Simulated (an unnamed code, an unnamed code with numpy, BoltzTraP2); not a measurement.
# PbSe: deformation potentials from strained cells

What does a small strain do to the gap and valleys of PbSe? The cell was relaxed beforehand at this level; its volume lies 6.5 % under that of the starting entry.

Method: DFT LDA, scalar-relativistic, plane waves, PAW, in the unnamed code.

Report form: the programs' logs are mostly left out.

### Step 1. Starting point

The structure is monoclinic, space group C2/m (No. 12). The conventional cell has a = 24.280 Å, b = 4.278 Å, c = 4.278 Å, α = 90.00°, β = 100.05°, γ = 90.00°. Pb has 5 Se at 2.77 to 3.03 Å nearest. Nearest to Se lie 5 Pb at 2.77 to 3.03 Å. Farther neighbours and most contacts between anions are not listed. That group holds within 0.01 Å; judged at 0.001 Å it is P1 (No. 1).

### Step 2. Tighter thresholds

The runs that follow take small differences, which need a base closer to rest than an ordinary relaxation gives.

Input file input.yaml:

```yaml
crystal:
  lattice:
    - [4.2780438305, 0.0049931302, -2.07258e-05]
    - [-0.0049992104, 4.2778848791, 0.0035171376]
    - [-2.1365868678, -2.1318804439, 11.9519155355]
  atoms:
    - { symbol: Pb, position: [0.1837920006, 0.200703827, 0.3860106588] }
    - { symbol: Pb, position: [0.7986247657, 0.8140054756, 0.6149779769] }
    - { symbol: Se, position: [0.6819717724, 0.6995524065, 0.383066074] }
    - { symbol: Se, position: [0.2995034614, 0.3158932907, 0.6179232903] }
kpoints:
  mp_grid: { grid: [6, 6, 6] }
hamiltonian:
  xc: lda
scf:
  occupations: { method: fixed }
output:
  forces: true
  stress: true
  eigenvalues: true
relax:
  adjacent_minimum: "off"
  f_tol: 0.001
  max_steps: 60
  cell: { stress_tol: 0.01 }
```

Started as:

```bash
> dft run input.yaml --threads 2 --pin off --max-ram 5120MiB --backend cpu --events-out ev --progress --plain --runs-dir out
```

It took 2.6 min on 2 threads of Intel Xeon Platinum 8259CL at 2.50GHz (Skylake/Cascade Lake), shared host; peak memory 0.93 GiB.

Little changed from the start: no atom moved by 0.005 Å and no cell edge by 0.1 %.

This step gave:

```yaml
free_energy: -33972.7089 eV
pressure: -5.95e-4 GPa
energy_per_atom: -8493.1772 eV
volume_per_atom: 54.68 Å³
vbm_k: -0.5, 0, 0
cbm_k: 0, -0.5, 0.3333
gap_on_the_ground_state_mesh: 1.606 eV
direct_gap_on_the_ground_state_mesh: 1.606 eV
```

### Step 3. Curvature at the band edges

The curvature is taken from levels at small steps around each extremum, in 13 directions and at two step lengths.

Input file input.yaml:

```yaml
crystal:
  lattice:
    - [4.2779499317, 0.0049900817, -0.000101974]
    - [-0.0050022852, 4.2779444621, 0.0035551896]
    - [-2.1367655478, -2.1318004441, 11.9494183236]
  atoms:
    - { symbol: Pb, position: [0.1837421476, 0.2008247088, 0.3860367101] }
    - { symbol: Pb, position: [0.7982278709, 0.8142337417, 0.6149519906] }
    - { symbol: Se, position: [0.6822012664, 0.6993430087, 0.3830069434] }
    - { symbol: Se, position: [0.2997207152, 0.3157535407, 0.6179823559] }
kpoints:
  mp_grid: { grid: [6, 6, 6] }
hamiltonian:
  xc: lda
scf:
  occupations: { method: gaussian, width: 0.01 }
  n_extra_bands: 10
output:
  eigenvalues: true
  eigenstates:
    kpoints:
      - [1.19e-06, 0.419310867, -0.256891893]
      - [0.005448045, 0.419304498, -0.259612508]
      - [7.544e-06, 0.424757715, -0.259606186]
      - [1.06e-06, 0.419315393, -0.241677421]
      - [0.003857191, 0.423157866, -0.260734953]
      - [0.003848206, 0.41545486, -0.256896364]
      - [0.003852606, 0.419309564, -0.248057402]
      - [0.00385279, 0.419303162, -0.269573915]
      [... 257 more points cut here ...]
checkpoint:
  read: start.run
  write: ck
  compress: false
  write_wavefunctions: false
  write_every: 100000
```

Run time: 93 s. Hardware: 2 threads; peak memory 1.3 GiB.

This step gave:

```yaml
gap: 1.068 eV
least_direct_gap_at_the_extrema: 1.069 eV
```

Principal masses from central differences at 0.008 and 0.03 1/Å; none where several bands meet, where no mass tensor could be fitted or where the gap at the point is too small for a parabola. Band extrema:

```csv
band,point,k1,k2,k3,valleys in the zone,degeneracy,E - E_VBM (eV),direct gap there (eV),m1 (m_e),m2 (m_e),m3 (m_e),DOS mass of one valley (m_e),conductivity mass (m_e),non-parabolicity (1/eV)
conduction,"(0,0.42,-0.26)",0,0.4193,-0.2569,2,1,1.068,1.069,0.101,0.112,52.5,0.84,0.159,1.1
conduction,"(0.42,0,-0.16)",0.4193,0,-0.1627,2,1,1.068,1.069,0.101,0.112,53.3,0.844,0.159,1.1
conduction,"(0,0.14,-0.57)",0,0.1353,0.433,2,1,1.628,2.402,1.62,3.52,7.03,3.42,2.87,-
valence,"(0.42,0,0.23)",0.4197,0,0.2322,2,1,0,1.069,-,-,-,-,-,-
valence,"(0,0.42,-0.65)",0,0.4197,0.3483,2,1,0,1.069,-,-,-,-,-,-
```

The refined gap is 1.068 eV, 538 meV under the value on the ground-state mesh, which misses an extremum. Spin–orbit coupling is left out, and with these heavy atoms it can move the edges and change the masses.

### Step 4. Strained cell: uniform, +0.5 %

Uniform scaling of the cell gives the volume potentials and the stiffness against it.

The cell differs from the one that the last finished run ended in (a 4.278 → 4.299 Å, b 4.278 → 4.299 Å, c 12.325 → 12.386 Å).

Input file input.yaml:

```yaml
crystal:
  lattice:
    - [4.2993396814, 0.0050150322, -0.0001024839]
    - [-0.0050272966, 4.2993341844, 0.0035729656]
    - [-2.1474493756, -2.1424594464, 12.0091654152]
  atoms:
    - { symbol: Pb, position: [0.1837421476, 0.2008247088, 0.3860367101] }
    - { symbol: Pb, position: [0.7982278709, 0.8142337417, 0.6149519906] }
    - { symbol: Se, position: [0.6822012664, 0.6993430087, 0.3830069434] }
    - { symbol: Se, position: [0.2997207152, 0.3157535407, 0.6179823559] }
kpoints:
  mp_grid: { grid: [6, 6, 6] }
hamiltonian:
  xc: lda
scf:
  occupations: { method: gaussian, width: 0.01 }
  n_extra_bands: 7
output:
  forces: true
  stress: true
  eigenvalues: true
  eigenstates:
    kpoints:
      - [-1.19e-06, -0.419310867, 0.256891893]
      - [-0.419275801, -8.36e-07, 0.162723062]
      - [-1.702e-06, -0.135276078, -0.432969887]
      - [-0.419683668, -2.28e-07, -0.232159865]
  write_potential: true
  volumetric_format: npy
relax:
  adjacent_minimum: "off"
  f_tol: 0.002
  max_steps: 30
```

It took 2.1 min on 2 threads; peak memory 0.95 GiB.

Relaxation path:

```csv
step,energy less that of the first step (eV),largest force component (eV/Å)
1,0.0000,0.0891
2,-0.0006,0.0737
3,-0.0015,0.0012
4,-0.0015,0.0012
```

The atoms that moved most (Å):

```csv
atom,dx,dy,dz,length
Pb1,0.000,0.000,0.011,0.011
Pb2,0.000,0.000,-0.011,0.011
Se4,0.000,0.000,-0.007,0.007
Se3,0.000,0.000,0.007,0.007
```

Final coordinates:

```
Pb Se
1.0
     4.29934    0.00502   -0.00010
    -0.00503    4.29933    0.00357
    -2.14745   -2.14246   12.00917
Pb Se
2 2
Direct
  0.18420 0.20128 0.38696
  0.79777 0.81378 0.61403
  0.68250 0.69964 0.38360
  0.29942 0.31546 0.61739
```

From the run's Fermi level; bands 1 to 30 are filled. Levels at the listed points:

```csv
k1,k2,k3,band 28 (eV),band 29 (eV),band 30 (eV),band 31 (eV),band 32 (eV),band 33 (eV)
0,-0.4193,0.2569,-1.575,-1.279,-0.5177,0.5764,1.323,1.659
-0.4193,0,0.1627,-1.575,-1.279,-0.5177,0.5764,1.323,1.659
0,-0.1353,-0.433,-2.12,-1.926,-1.249,1.18,3.222,3.693
-0.4197,0,-0.2322,-1.575,-1.277,-0.5174,0.5769,1.312,1.659
```

The pressure is -0.25 GPa.

From the first step to the last the energy fell by 0.002 eV, and the largest move was 0.011 Å (Pb1 and 1 other atom alike).

### Step 5. Strained cell: uniform, -0.5 %

The same strain reversed: the difference of the two runs gives the linear term.

The cell differs from the one that the last finished run ended in (a 4.299 → 4.257 Å, b 4.299 → 4.257 Å, c 12.386 → 12.263 Å).

input.yaml, as its differences from that of step 4:

```diff
@@ -2,5 +2,5 @@
   lattice:
-    - [4.2993396814, 0.0050150322, -0.0001024839]
-    - [-0.0050272966, 4.2993341844, 0.0035729656]
-    - [-2.1474493756, -2.1424594464, 12.0091654152]
+    - [4.2565601821, 0.0049651313, -0.0001014641]
+    - [-0.0049772737, 4.2565547398, 0.0035374137]
+    - [-2.1260817201, -2.1211414419, 11.889671232]
   atoms:
```

It took 2.3 min on 2 threads; peak memory 0.94 GiB; 4.7 min of CPU time.

The steps of the relaxation:

```csv
step,energy less that of the first step (eV),largest force component (eV/Å)
1,0.0000,0.0937
2,-0.0007,0.0690
3,-0.0016,0.0020
4,-0.0016,0.0021
5,-0.0016,0.0002
```

The atoms that moved most (Å):

```csv
atom,dx,dy,dz,length
Pb2,0.000,0.000,0.011,0.011
Pb1,0.000,0.000,-0.011,0.011
Se3,0.000,0.000,-0.008,0.008
Se4,0.000,0.000,0.008,0.008
```

Final coordinates:

```xyz
4
Lattice="4.2566 0.0050 -0.0001 -0.0050 4.2566 0.0035 -2.1261 -2.1211 11.8897" Properties=species:S:1:pos:R:3
Pb   -0.0397    0.0369    4.5796
Pb    2.0862    2.1654    7.3254
Se    2.0861    2.1678    4.5487
Se   -0.0396    0.0347    7.3562
```

From the run's Fermi level; bands 1 to 30 are filled. Levels at the listed points:

```csv
k1,k2,k3,band 28 (eV),band 29 (eV),band 30 (eV),band 31 (eV),band 32 (eV),band 33 (eV)
0,-0.4193,0.2569,-1.637,-1.284,-0.4929,0.5496,1.301,1.643
-0.4193,0,0.1627,-1.637,-1.284,-0.4929,0.5497,1.301,1.643
0,-0.1353,-0.433,-2.238,-2.021,-1.313,1.066,3.276,3.723
-0.4197,0,-0.2322,-1.638,-1.282,-0.4924,0.5502,1.286,1.642
```

The pressure is 0.27 GPa.

First to last step the energy falls by 0.002 eV; the largest move, 0.011 Å, is that of Pb2 and 1 other atom alike.

### Step 6. Strained cell: along x, +0.5 %

A stretch along x gives the potentials and stresses for that axis.

The cell differs from the one that the last finished run ended in (a 4.257 → 4.299 Å, b 4.257 → 4.278 Å, c 12.263 → 12.327 Å).

input.yaml, as its differences from that of step 5:

```diff
@@ -2,5 +2,5 @@
   lattice:
-    - [4.2565601821, 0.0049651313, -0.0001014641]
-    - [-0.0049772737, 4.2565547398, 0.0035374137]
-    - [-2.1260817201, -2.1211414419, 11.889671232]
+    - [4.2993396814, 0.0049900817, -0.000101974]
+    - [-0.0050272966, 4.2779444621, 0.0035551896]
+    - [-2.1474493756, -2.1318004441, 11.9494183236]
   atoms:
```

Wall time 1.7 min (2 threads); peak memory 0.93 GiB; 3.4 min of CPU time.

Hardly anything moved in the relaxation; the energy changed by under 0.2 meV an atom.

From the run's Fermi level; bands 1 to 30 are filled. Levels at the listed points:

```csv
k1,k2,k3,band 28 (eV),band 29 (eV),band 30 (eV),band 31 (eV),band 32 (eV),band 33 (eV)
0,-0.4193,0.2569,-1.6,-1.291,-0.5242,0.5502,1.308,1.637
-0.4193,0,0.1627,-1.576,-1.266,-0.496,0.5932,1.335,1.678
0,-0.1353,-0.433,-2.167,-1.934,-1.26,1.154,3.23,3.713
-0.4197,0,-0.2322,-1.576,-1.264,-0.4956,0.5938,1.322,1.677
```

### Step 7. Strained cell: along x, -0.5 %

The cell differs from the one that the last finished run ended in (a 4.299 → 4.257 Å; other edges change by under 0.2 %).

input.yaml, as its differences from that of step 6:

```diff
@@ -2,5 +2,5 @@
   lattice:
-    - [4.2993396814, 0.0049900817, -0.000101974]
-    - [-0.0050272966, 4.2779444621, 0.0035551896]
-    - [-2.1474493756, -2.1318004441, 11.9494183236]
+    - [4.2565601821, 0.0049900817, -0.000101974]
+    - [-0.0049772737, 4.2779444621, 0.0035551896]
+    - [-2.1260817201, -2.1318004441, 11.9494183236]
   atoms:
```

Wall time 93 s (2 threads); peak memory 0.94 GiB.

No atom moved by 0.005 Å in the relaxation.

From the run's Fermi level; bands 1 to 30 are filled. Levels at the listed points:

```csv
k1,k2,k3,band 28 (eV),band 29 (eV),band 30 (eV),band 31 (eV),band 32 (eV),band 33 (eV)
0,-0.4193,0.2569,-1.607,-1.268,-0.483,0.5802,1.322,1.67
-0.4193,0,0.1627,-1.632,-1.295,-0.512,0.5362,1.296,1.628
0,-0.1353,-0.433,-2.185,-2.008,-1.295,1.096,3.273,3.732
-0.4197,0,-0.2322,-1.632,-1.293,-0.5116,0.5367,1.283,1.627
```

### Step 8. Strained cell: along y, +0.5 %

A stretch along y gives the potentials and stresses for that axis.

The cell differs from the one that the last finished run ended in (a 4.257 → 4.278 Å, b 4.278 → 4.299 Å; other edges change by under 0.2 %).

input.yaml, as its differences from that of step 7:

```diff
@@ -2,5 +2,5 @@
   lattice:
-    - [4.2565601821, 0.0049900817, -0.000101974]
-    - [-0.0049772737, 4.2779444621, 0.0035551896]
-    - [-2.1260817201, -2.1318004441, 11.9494183236]
+    - [4.2779499317, 0.0050150322, -0.000101974]
+    - [-0.0050022852, 4.2993341844, 0.0035551896]
+    - [-2.1367655478, -2.1424594464, 11.9494183236]
   atoms:
```

Run time: 1.7 min. Hardware: 2 threads; peak memory 0.95 GiB.

From the run's Fermi level; bands 1 to 30 are filled. Levels at the listed points:

```csv
k1,k2,k3,band 28 (eV),band 29 (eV),band 30 (eV),band 31 (eV),band 32 (eV),band 33 (eV)
0,-0.4193,0.2569,-1.576,-1.266,-0.4959,0.5931,1.335,1.678
-0.4193,0,0.1627,-1.6,-1.292,-0.5241,0.5503,1.308,1.637
0,-0.1353,-0.433,-2.126,-1.96,-1.262,1.151,3.246,3.719
-0.4197,0,-0.2322,-1.601,-1.29,-0.5238,0.5508,1.296,1.636
```

### Step 9. Strained cell: along y, -0.5 %

The cell differs from the one that the last finished run ended in (b 4.299 → 4.257 Å; other edges change by under 0.2 %).

input.yaml, as its differences from that of step 8:

```diff
@@ -2,5 +2,5 @@
   lattice:
-    - [4.2779499317, 0.0050150322, -0.000101974]
-    - [-0.0050022852, 4.2993341844, 0.0035551896]
-    - [-2.1367655478, -2.1424594464, 11.9494183236]
+    - [4.2779499317, 0.0049651313, -0.000101974]
+    - [-0.0050022852, 4.2565547398, 0.0035551896]
+    - [-2.1367655478, -2.1211414419, 11.9494183236]
   atoms:
```

It took 1.7 min on 2 threads; peak memory 0.95 GiB; 3.4 min of CPU time.

From the run's Fermi level; bands 1 to 30 are filled. Levels at the listed points:

```csv
k1,k2,k3,band 28 (eV),band 29 (eV),band 30 (eV),band 31 (eV),band 32 (eV),band 33 (eV)
0,-0.4193,0.2569,-1.632,-1.294,-0.512,0.5362,1.296,1.628
-0.4193,0,0.1627,-1.607,-1.268,-0.483,0.5803,1.322,1.67
0,-0.1353,-0.433,-2.227,-1.982,-1.293,1.1,3.258,3.728
-0.4197,0,-0.2322,-1.607,-1.266,-0.4825,0.5809,1.308,1.669
```

### Step 10. Strained cell: along z, +0.5 %

A stretch along z gives the potentials and stresses for that axis.

The cell differs from the one that the last finished run ended in (b 4.257 → 4.278 Å, c 12.323 → 12.383 Å).

input.yaml, as its differences from that of step 9:

```diff
@@ -2,5 +2,5 @@
   lattice:
-    - [4.2779499317, 0.0049651313, -0.000101974]
-    - [-0.0050022852, 4.2565547398, 0.0035551896]
-    - [-2.1367655478, -2.1211414419, 11.9494183236]
+    - [4.2779499317, 0.0049900817, -0.0001024839]
+    - [-0.0050022852, 4.2779444621, 0.0035729656]
+    - [-2.1367655478, -2.1318004441, 12.0091654152]
   atoms:
```

It took 2.5 min on 2 threads; peak memory 0.98 GiB; 5 min of CPU time.

From the run's Fermi level; bands 1 to 30 are filled. Levels at the listed points:

```csv
k1,k2,k3,band 28 (eV),band 29 (eV),band 30 (eV),band 31 (eV),band 32 (eV),band 33 (eV)
0,-0.4193,0.2569,-1.606,-1.282,-0.5054,0.5632,1.313,1.651
-0.4193,0,0.1627,-1.606,-1.282,-0.5054,0.5632,1.313,1.651
0,-0.1353,-0.433,-2.178,-1.973,-1.28,1.125,3.25,3.732
-0.4197,0,-0.2322,-1.606,-1.28,-0.505,0.5637,1.3,1.65
```

The relaxation ends 0.2 meV an atom lower, with a largest force component of 4.5e-4 eV/Å.

### Step 11. Strained cell: along z, -0.5 %

The opposite sign, so that central differences cancel the even orders.

The cell differs from the one that the last finished run ended in (c 12.383 → 12.267 Å).

input.yaml, as its differences from that of step 10:

```diff
@@ -2,5 +2,5 @@
   lattice:
-    - [4.2779499317, 0.0049900817, -0.0001024839]
-    - [-0.0050022852, 4.2779444621, 0.0035729656]
-    - [-2.1367655478, -2.1318004441, 12.0091654152]
+    - [4.2779499317, 0.0049900817, -0.0001014641]
+    - [-0.0050022852, 4.2779444621, 0.0035374137]
+    - [-2.1367655478, -2.1318004441, 11.889671232]
   atoms:
```

Run time: 2 min. Hardware: 2 threads; peak memory 0.95 GiB.

From the run's Fermi level; bands 1 to 30 are filled. Levels at the listed points:

```csv
k1,k2,k3,band 28 (eV),band 29 (eV),band 30 (eV),band 31 (eV),band 32 (eV),band 33 (eV)
0,-0.4193,0.2569,-1.605,-1.282,-0.507,0.5636,1.318,1.651
-0.4193,0,0.1627,-1.605,-1.283,-0.507,0.5637,1.318,1.652
0,-0.1353,-0.433,-2.176,-1.972,-1.274,1.117,3.248,3.734
-0.4197,0,-0.2322,-1.605,-1.281,-0.5066,0.5643,1.304,1.651
```

The relaxation ends 0.2 meV an atom lower, with a largest force component of 0.0020 eV/Å.

### Step 12. Deformation potentials

Levels of different cells share no zero. Differences between bands need none; single edges are taken against the potential at the nuclei and a deep semicore band.

This step: DFT LDA, scalar-relativistic, plane waves, PAW (unnamed code with numpy post-processing).

Numbers from this step:

```
modulus for uniform scaling (Voigt)     : 17.1 GPa
conduction volume potential             : -1.696 eV, from the deepest semicore band
valence volume potential                : -3.421 eV, from the deepest semicore band
longitudinal constants                  : 48, 48, 0.1 GPa, along x, y and z of the run's Cartesian frame, ions relaxed
effective acoustic potentials           : 4.12, 4.83 eV, electrons and holes, as the scattering model takes them: the volume part, with a shear part where a uniaxial potential or b and d were obtained; below cubic symmetry the r.m.s. over the strain directions that were run, each counted once
volume deformation potential of the gap : 1.726 eV, dE_gap/dlnV
```

Central differences at +-0.005; hydro per unit volume strain; mean over a degenerate set; potential at the nuclei: smooth potential under a Gaussian of 0.2 Å, mean over atoms; neither reference gives absolute potentials. Deformation, by row:

```csv
strain,band,point,kx (Å⁻¹),ky (Å⁻¹),kz (Å⁻¹),"dE/d(strain), from the electrostatic potential at the nuclei (eV)",the same from the deepest semicore band (eV),lowest branch less the mean (eV),highest branch less the mean (eV)
hydro,conduction,"(0,0.42,-0.26)",0.001,-0.616,0.025,-1.083,-1.696,-,-
hydro,conduction,"(0,0.14,-0.57)",0,-0.198,-0.263,1.811,1.199,-,-
hydro,valence,"(0.42,0,0.23)",-0.616,-0.001,-0.232,-2.809,-3.421,-,-
xx,conduction,"(0,0.42,-0.26)",0.001,-0.616,0.025,-5.991,-6.912,-,-
xx,conduction,"(0.42,0,-0.16)",-0.616,-0.001,-0.025,2.712,1.791,-,-
xx,conduction,"(0,0.14,-0.57)",0,-0.198,-0.263,2.8,1.879,-,-
xx,valence,"(0.42,0,0.23)",-0.616,-0.001,-0.232,-1.391,-2.312,-,-
yy,conduction,"(0,0.42,-0.26)",0.001,-0.616,0.025,2.717,1.796,-,-
yy,conduction,"(0.42,0,-0.16)",-0.616,-0.001,-0.025,-5.987,-6.907,-,-
yy,conduction,"(0,0.14,-0.57)",0,-0.198,-0.263,2.115,1.195,-,-
yy,valence,"(0.42,0,0.23)",-0.616,-0.001,-0.232,-7.114,-8.034,-,-
zz,conduction,"(0,0.42,-0.26)",0.001,-0.616,0.025,0.07,0.091,-,-
zz,conduction,"(0.42,0,-0.16)",-0.616,-0.001,-0.025,0.071,0.091,-,-
zz,conduction,"(0,0.14,-0.57)",0,-0.198,-0.263,0.914,0.935,-,-
zz,valence,"(0.42,0,0.23)",-0.616,-0.001,-0.232,0.273,0.294,-,-
```

One per cent more volume, by uniform scaling, moves the gap of 1.07 eV by +17 meV.

### Step 13. Outcome

| Property | Result |
| --- | --- |
| modulus for uniform scaling (Voigt) | 17.1 GPa |
| conduction volume potential | -1.696 eV, from the deepest semicore band |
| valence volume potential | -3.421 eV, from the deepest semicore band |
| longitudinal constants | 48, 48, 0.1 GPa, along x, y and z of the run's Cartesian frame, ions relaxed |
| effective acoustic potentials | 4.12, 4.83 eV, electrons and holes, as the scattering model takes them: the volume part, with a shear part where a uniaxial potential or b and d were obtained; below cubic symmetry the r.m.s. over the strain directions that were run, each counted once |
| volume deformation potential of the gap | 1.726 eV, dE_gap/dlnV |

In words: The gap changes by 1.73 eV per unit of uniform volume strain; no pressure coefficient is given, since the simple scheme used here fails for monoclinic and triclinic cells, for very soft cells and where levels near the edge can cross. Uniform shrinking of the cell narrows the gap. Differences between bands need no reference. Shifts of a single edge depend on the reference, and neither one used here is absolute. Spin–orbit coupling is left out, which can shift and split bands of the heavier elements. A valley off the symmetry points is so flat that its masses mean little at room temperature. The relaxation ended in space group C2/m.

[Launcher and loader lines and one remark on files are left out of these logs.]

[Logs are printed without paths, hosts, clocks, repeated set-up lines and the standing remarks that a program may print on its own settings, such as how far it seeks lower states.]

[Hosts, paths, dates, database ids (printed as entryN), source tags and the programs' standing remarks are cut or masked in the printed files.]
